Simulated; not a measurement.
# A failed many-body run on CaTiO3 (I4/mcm)

A first try at the G0W0 gap of CaTiO3 (I4/mcm), what the program said, and an input that works.

Main program and level: unnamed code; G0W0 on LDA, plane waves, PAW.

### 1. Set-up

Symmetry: I4/mcm, No. 140, tetragonal system. The conventional cell has a = 5.498 Å, b = 5.498 Å, c = 7.783 Å, α = 90.00°, β = 90.00°, γ = 90.00°. Ca has 12 O at 2.63 to 2.87 Å nearest. Nearest to Ti lie 6 O at 1.95 Å. Nearest to O lie 2 Ti at 1.95 Å and 4 Ca at 2.75 Å. Nearest to O lie 2 Ti at 1.95 Å and 4 Ca at 2.63 to 2.87 Å. Farther neighbours and most contacts between anions are not listed.

As a file:

```cif
data_structure
_symmetry_space_group_name_H-M 'I4/mcm'
_symmetry_Int_Tables_number 140
_cell_length_a 5.4984
_cell_length_b 5.4984
_cell_length_c 7.7828
_cell_angle_alpha 90.000
_cell_angle_beta 90.000
_cell_angle_gamma 90.000
_cell_volume 235.29
loop_
_atom_site_label
_atom_site_type_symbol
_atom_site_symmetry_multiplicity
_atom_site_Wyckoff_symbol
_atom_site_fract_x
_atom_site_fract_y
_atom_site_fract_z
_atom_site_occupancy
Ca1 Ca 4 b 0.00000 0.50000 0.25000 1
Ti1 Ti 4 c 0.00000 0.00000 0.00000 1
O1 O 4 a 0.00000 0.00000 0.25000 1
O2 O 8 h 0.22840 0.72840 0.00000 1
```

The cell and positions come from the Crystallography Open Database and are kept as given unless a step says otherwise. The default PAW set here is soft_2. Its files were made with PBE.

### 2. First try

input.yaml reads:

```yaml
crystal:
  lattice:
    - [-2.7492, 2.7492, 3.8914]
    - [2.7492, -2.7492, 3.8914]
    - [2.7492, 2.7492, -3.8914]
  atoms:
    - { symbol: Ca, position: [0.75, 0.25, 0.5] }
    - { symbol: Ca, position: [0.25, 0.75, 0.5] }
    - { symbol: Ti, position: [0.0, 0.0, 0.0] }
    - { symbol: Ti, position: [0.5, 0.5, 0.0] }
    - { symbol: O, position: [0.25, 0.25, 0.0] }
    - { symbol: O, position: [0.75, 0.75, 0.0] }
    - { symbol: O, position: [0.7284, 0.2284, 0.9568] }
    - { symbol: O, position: [0.2284, 0.2716, 0.5] }
    - { symbol: O, position: [0.2716, 0.7716, 0.0432] }
    - { symbol: O, position: [0.7716, 0.7284, 0.5] }
kpoints:
  mp_grid: { grid: [4, 4, 4] }
hamiltonian:
  xc: lda
scf:
  occupations: { method: fermi_dirac, width: 2.0 }
gw:
  n_empty_bands: 124
  ecut_chi: 60
  qp_bands: [v3, c3]
  qp_kpoints: band_edges
  screening: { model: contour_deformation }
```

The run is started by

```
$ dft run input.yaml --threads 3 --pin off --max-ram 64512MiB --backend cuda --events-out ev --progress --plain --runs-dir out --devices 1 --max-vram 24GiB  # rebuilt from the run's record
```

Numbers of over 12 decimals in the logs are rounded to 6 here.

The log of the run:

```text
band count auto-derived: 103 (N_el = 80.0; filled up to band 40; 50 by the electrons, moments and atoms)
GPUs: using 1 of 1 available (devices: 1).
Engine: dft, x86_64-unknown-linux-gnu
Pseudopotentials: kind: paw
Pseudopotential: Ca, paw, valence charge 10, recommended cutoff 420 eV (normal), Ca.paw
Pseudopotential: Ti, paw, valence charge 12, recommended cutoff 420 eV (normal), Ti.paw
Pseudopotential: O, paw, valence charge 6, recommended cutoff 420 eV (normal), O.paw
Functional definition: SPW92
  exchange = slater_x
  correlation = pw_c
device memory: the entry about to start is reckoned to put 4.2 GiB on a device that reports 47.0 GiB free (of which the cap on the GPU budget leaves the run 24.0 GiB)
GPU FFT provider: cuFFT
GPU libraries: cuBLAS 13.8.2, cuFFT 12.4.0, cuSOLVER 12.3.4
Crystal: 10 atoms, lattice volume = 117.646 Å³
Basis set: ecut = 420 eV, 2277 PW (Γ)
Bands: 103, of which v1, the nominal top of the filled ones, is band 40 counted from 1 (39 counted from 0)
Symmetry: 16 space group operations
Space group: I4/mcm (ITA 140), of the structure as read, at distance tolerance 4.9e-5 Å
k-points: 13 of 64
Non-local potential: Ca, projectors of the file, l = 0: 3, l = 1: 2, l = 2: 2
Non-local potential: Ti, projectors of the file, l = 0: 3, l = 1: 2, l = 2: 3, l = 3: 1
Non-local potential: O, projectors of the file, l = 0: 2, l = 1: 2, l = 2: 1
PAW form: soft (Blöchl's): semilocal exchange-correlation on the pseudo side does not see the compensation charge
PAW frozen core: Ca, regenerated for the run's functional, and the local potential with it (the file was generated under x = pbe(κ = 0.804, μ = 0.219515), c = pbe(β = 0.066725))
PAW frozen core: Ti, regenerated for the run's functional, and the local potential with it (the file was generated under x = pbe(κ = 0.804, μ = 0.219515), c = pbe(β = 0.066725))
PAW frozen core: O, regenerated for the run's functional, and the local potential with it (the file was generated under x = pbe(κ = 0.804, μ = 0.219515), c = pbe(β = 0.066725))
PAW one-centre angular grid: Ca, 110 points (default); XC on 64 Gauss nodes
PAW one-centre angular grid: Ti, 590 points (default); XC on 64 Gauss nodes
PAW one-centre angular grid: O, 110 points (default); XC on 64 Gauss nodes
Initial density: superposition of atomic densities (neutral atoms: chi_scale 0, normalization atom), corrected by the library's trained network
Initial wavefunctions: pseudopotential atomic-orbital guess
GPU buffer pool allocated for 64000 grid points (all kernels)
GPU transforms: local potential and band sums: pruned to the plane-wave sphere, on 40×40×40
Functional: x = slater, c = lda
SCF iter   1: F=—  HF=-11819.376843 eV  |F-HF|=—  |Δ(HF+E_count)|=         —  Δρ=1.53e-1  dr2=3.38e1  ethr=1.77e-3  ⟨swp⟩=10.6  Hψ=8345  notcnv=0
preconditioner: auto → Kerker (q_TF=auto, 2.558 Å⁻¹)  [metal: Δε(μ)=1.603 eV  Ē_g=24.390 eV  σ=2.000 eV  W_gap=0.20  n_scr=26 (ndim 8)  ℏωp=26.5 eV  f_vac=0.001  D(μ)=4.43/eV (n_scr^D=26)]
SCF iter   2: F=—  HF=-11815.548951 eV  |F-HF|=—  |Δ(HF+E_count)|=    3.83e0  Δρ=8.13e-2  dr2=1.03e1  ethr=1.77e-3  ⟨swp⟩=2.6  Hψ=2207  notcnv=0
SCF iter   3: F=—  HF=-11813.811517 eV  |F-HF|=—  |Δ(HF+E_count)|=    1.74e0  Δρ=1.45e-2  dr2=3.73e-1  ethr=1.77e-3  ⟨swp⟩=2.3  Hψ=2009  notcnv=0
SCF iter   4: F=—  HF=-11813.737383 eV  |F-HF|=—  |Δ(HF+E_count)|=   7.41e-2  Δρ=2.06e-3  dr2=5.40e-3  ethr=4.67e-4  ⟨swp⟩=1.0  Hψ=1547  notcnv=0
SCF iter   5: F=—  HF=-11813.736774 eV  |F-HF|=—  |Δ(HF+E_count)|=   6.09e-4  Δρ=5.85e-4  dr2=3.29e-4  ethr=6.75e-6  ⟨swp⟩=1.0  Hψ=1339  notcnv=0
SCF iter   6: F=—  HF=-11813.736737 eV  |F-HF|=—  |Δ(HF+E_count)|=   3.68e-5  Δρ=1.43e-4  dr2=2.72e-5  ethr=4.12e-7  ⟨swp⟩=2.0  Hψ=1995  notcnv=0
SCF iter   7: F=—  HF=-11813.736733 eV  |F-HF|=—  |Δ(HF+E_count)|=   4.74e-6  Δρ=3.49e-5  dr2=1.96e-6  ethr=3.39e-8  ⟨swp⟩=2.0  Hψ=1944  notcnv=0
SCF iter   8: F=—  HF=-11813.736733 eV  |F-HF|=—  |Δ(HF+E_count)|=   1.28e-8  Δρ=8.71e-6  dr2=1.57e-7  ethr=2.45e-9  ⟨swp⟩=1.0  Hψ=1339  notcnv=0
SCF iter   9: F=-11813.736733 eV  HF=-11813.736733 eV  |F-HF|=3.67e-9  |Δ(HF+E_count)|=   1.01e-8  Δρ=1.84e-6  dr2=7.27e-9  ethr=1.25e-10  ⟨swp⟩=6.0  Hψ=3294  notcnv=0
SCF 1 converged in 9 iterations: F = -11813.736733 eV  dr2 = 7.27e-9
[...]
device memory: the entry about to start is reckoned to put 5.4 GiB (of the 5.4 GiB reckoned in all, the device holds 0.1 GiB already) on a device that reports 38.4 GiB free (of which the cap on the GPU budget leaves the run 23.9 GiB)
NSCF: frozen V_eff on 13 k-points
[...]
device memory: the entry about to start is reckoned to put 3.9 GiB on a device that reports 43.7 GiB free (of which the cap on the GPU budget leaves the run 24.0 GiB)
NSCF: frozen V_eff on 13 k-points
SCF converged after 9 iterations
Free energy (F): -11813.736733 eV
Harris-Foulkes:  -11813.736733 eV  (|F-HF|=3.67e-9)
Internal energy: -11766.960393 eV  (E = F + TS)
E sigma→0 (E₀):  -11790.348563 eV
Entropy (-TS):   -46.776339 eV (-4677.634 meV/atom)
Fermi energy:    10.098375 eV
--- Per-component energies (eV) ---
  E_band       = -544.083907
  E_kinetic    = 2166.510004
  E_local      = -5015.851015  (includes V_loc(G=0)·N_el)
  E_nonlocal   = 469.223927
  E_hartree    = 1838.066864
  E_xc         = -898.716246
  E_vxc        = -1142.664659  (∫ρ·V_xc dr)
  E_paw        = -4515.079952  (= ΣΔE_a)
  E_vpaw       = -697.451087  (= ΣTr[D̂ρ^β])
  E_aug_tail   = 0.015054  (compensation charges beyond the density's cutoff)
  E_ewald      = -5812.928791
  E_core_change = 1.799761  (= ΣΔE_core)
  E_smearing   = -46.776339  (= −TS)
  E_closure    = -0.000000  (closes the sum)
  Σ components = -11813.736733   (vs F -11813.736733, Δ=0.00e0)
--- Band table (eV; the first three rows and the last of 13) ---
  k-point 0: bands = [... 36 lower, 7.3288, 7.5268, 7.6416, 7.6416, 11.7339, 11.7339, 11.7633, 13.5761, ... 59 higher]
  k-point 1: bands = [... 36 lower, 7.0456, 7.1638, 7.1644, 7.6250, 11.8547, 12.6415, 12.6663, 13.8525, ... 59 higher]
  k-point 2: bands = [... 36 lower, 6.2590, 7.0743, 7.0810, 7.5991, 11.9897, 13.5193, 13.5275, 13.5535, ... 59 higher]
  k-point 12: bands = [... 36 lower, 6.2668, 7.0966, 7.0966, 7.5369, 12.0232, 13.4620, 13.4620, 13.7217, ... 59 higher]
```

Elapsed: 12 s, on 1 × NVIDIA H100 80GB HBM3 (shared by 3 runs) with 3 threads of AMD EPYC 7R13 (Zen 3), shared host; peak memory 1 GiB.

The column dr2 measures how far the density is from self-consistency, as an energy; F and HF (Harris–Foulkes) agree once it is small.

**Diagnosis.**

The self-consistent loop converged; the step after it was not made.

The fault: smeared occupations of electronvolts. A wide smearing fills conduction states and empties valence ones, so the start is no longer the insulator.

### 3. A better input

Now the one-shot GW correction: screening in the RPA, then the self-energy of the levels asked for.

input.yaml: that of step 2 with these lines changed.

```diff
@@ -21,3 +21,3 @@
 scf:
-  occupations: { method: fermi_dirac, width: 2.0 }
+  occupations: { method: fixed }
 gw:
```

The log of the run:

```text
GPUs: using 1 of 1 available (devices: 1).
[...]
GPU FFT provider: cuFFT
GPU libraries: cuBLAS 13.8.2, cuFFT 12.4.0, cuSOLVER 12.3.4
Crystal: 10 atoms, lattice volume = 117.646 Å³
Basis set: ecut = 420 eV, 2277 PW (Γ)
Bands: 50, of which v1, the nominal top of the filled ones, is band 40 counted from 1 (39 counted from 0)
Symmetry: 16 space group operations
[...]
k-points: 13 of 64
[...]
GPU buffer pool allocated for 64000 grid points (all kernels)
[...]
SCF iter   1: F=—  HF=-11794.517467 eV  |F-HF|=—  |Δ(HF+E_count)|=         —  Δρ=2.01e-2  dr2=4.54e-1  ethr=1.77e-3  ⟨swp⟩=4.3  Hψ=2353  notcnv=0  defer=78
[...]
SCF iter   8: F=-11794.417908 eV  HF=-11794.417908 eV  |F-HF|=4.80e-8  |Δ(HF+E_count)|=   2.11e-7  Δρ=8.11e-6  dr2=6.93e-8  ethr=1.25e-10  ⟨swp⟩=12.3  Hψ=3086  notcnv=0
SCF 1 converged in 8 iterations: F = -11794.417908 eV  dr2 = 6.93e-8
[...]
4    42     12.1150   -14.1691    -6.6484   -22.7706  0.7069    14.1956    14.0681  root ?
     4    43     12.1315   -14.1944    -6.6019   -22.7514  0.7071    14.2143    14.0866  root ?
[...]
5    41     11.8784   -13.5699    -6.7814   -22.3157  0.7133    13.9626    13.8427  root ?
     5    42     11.8784   -13.5699    -6.7814   -22.3157  0.7133    13.9626    13.8427  root ?
[...]
11    42     11.5801   -14.2301    -6.3269   -22.5197  0.7171    13.6513    13.5427  root ?
    11    43     12.2952   -14.3577    -6.7397   -23.0544  0.7018    14.3882    14.2522  root ?
    12    38      7.9211   -25.9597     4.8313   -21.2629  0.7281     8.0553     8.0556  root
    12    39      7.9211   -25.9597     4.8313   -21.2629  0.7281     8.0553     8.0556  root
    12    40      8.4661   -25.6536     4.8871   -20.8938  0.7231     8.5931     8.5935  root
    12    41     10.6200   -13.0016    -6.3490   -21.3685  0.7364    12.7285    12.6380  root
    12    42     12.2822   -14.8371    -6.6445   -23.4230  0.6993    14.3593    14.2236  root ?
    12    43     12.2822   -14.8371    -6.6445   -23.4230  0.6993    14.3593    14.2236  root ?
[key lines of the parts left out:]
SCF converged after 8 iterations
Free energy (F): -11794.417908 eV
Fermi energy:    8.580790 eV
```

Elapsed: 8.1 s, on 1 × NVIDIA H100 80GB HBM3 (shared by 3 runs) with 3 threads; peak memory 1.2 GiB.

This step gave:

| Item | Value |
| --- | --- |
| bands summed | 164 |
| RPA ε∞ on this mesh (eigenvalues) | 6.477, 6.477, 6.513 |
| plane waves in the screening matrix | 137 |
| q-points in the mesh | 64 |
| G0W0 gap on the mesh | 3.676 eV |
| k of the valence top | 0, 0, 0 |
| k of the conduction bottom | 0, 0, 0 |
| starting gap on the mesh | 1.860 eV |
| Z at the valence top | 0.7247 |
| Z at the conduction bottom | 0.7433 |
| least direct G0W0 gap on the computed points | 3.676 eV |

The gap on the mesh goes from 1.86 eV to 3.68 eV, a correction of +1.82 eV. Between the two edge states, bare exchange in place of the xc potential would open the gap by 12.63 eV, and correlation takes back 10.81 eV.

### 4. Results

```
first try  : the many-body step was refused after 12 s
better run : G0W0 gap on the mesh 3.68 eV (4×4×4 mesh, 124 empty bands, screening to 60 eV)
```

The second run differs in: smearing (eV). Bands and cutoff are finite, so the gap is not at the basis limit. The miss can reach some tenths of an eV and take either sign; the mesh is an error of its own.

[Paths, hosts, dates, memory and timing lines, banners, echoed tables and standing remarks are left out of the program output.]

[Logs are printed without paths, hosts, clocks, repeated set-up lines and the standing remarks that a program may print on its own settings, such as how far it seeks lower states.]

[Runs of the session that timed out or met a known fault of the program may be left out.]

[Cells called generated may have been cut or substituted from an entry of the Crystallography Open Database or the Materials Project.]

[Hosts, paths, dates, database ids (printed as entryN), source tags and the programs' standing remarks are cut or masked in the printed files.]
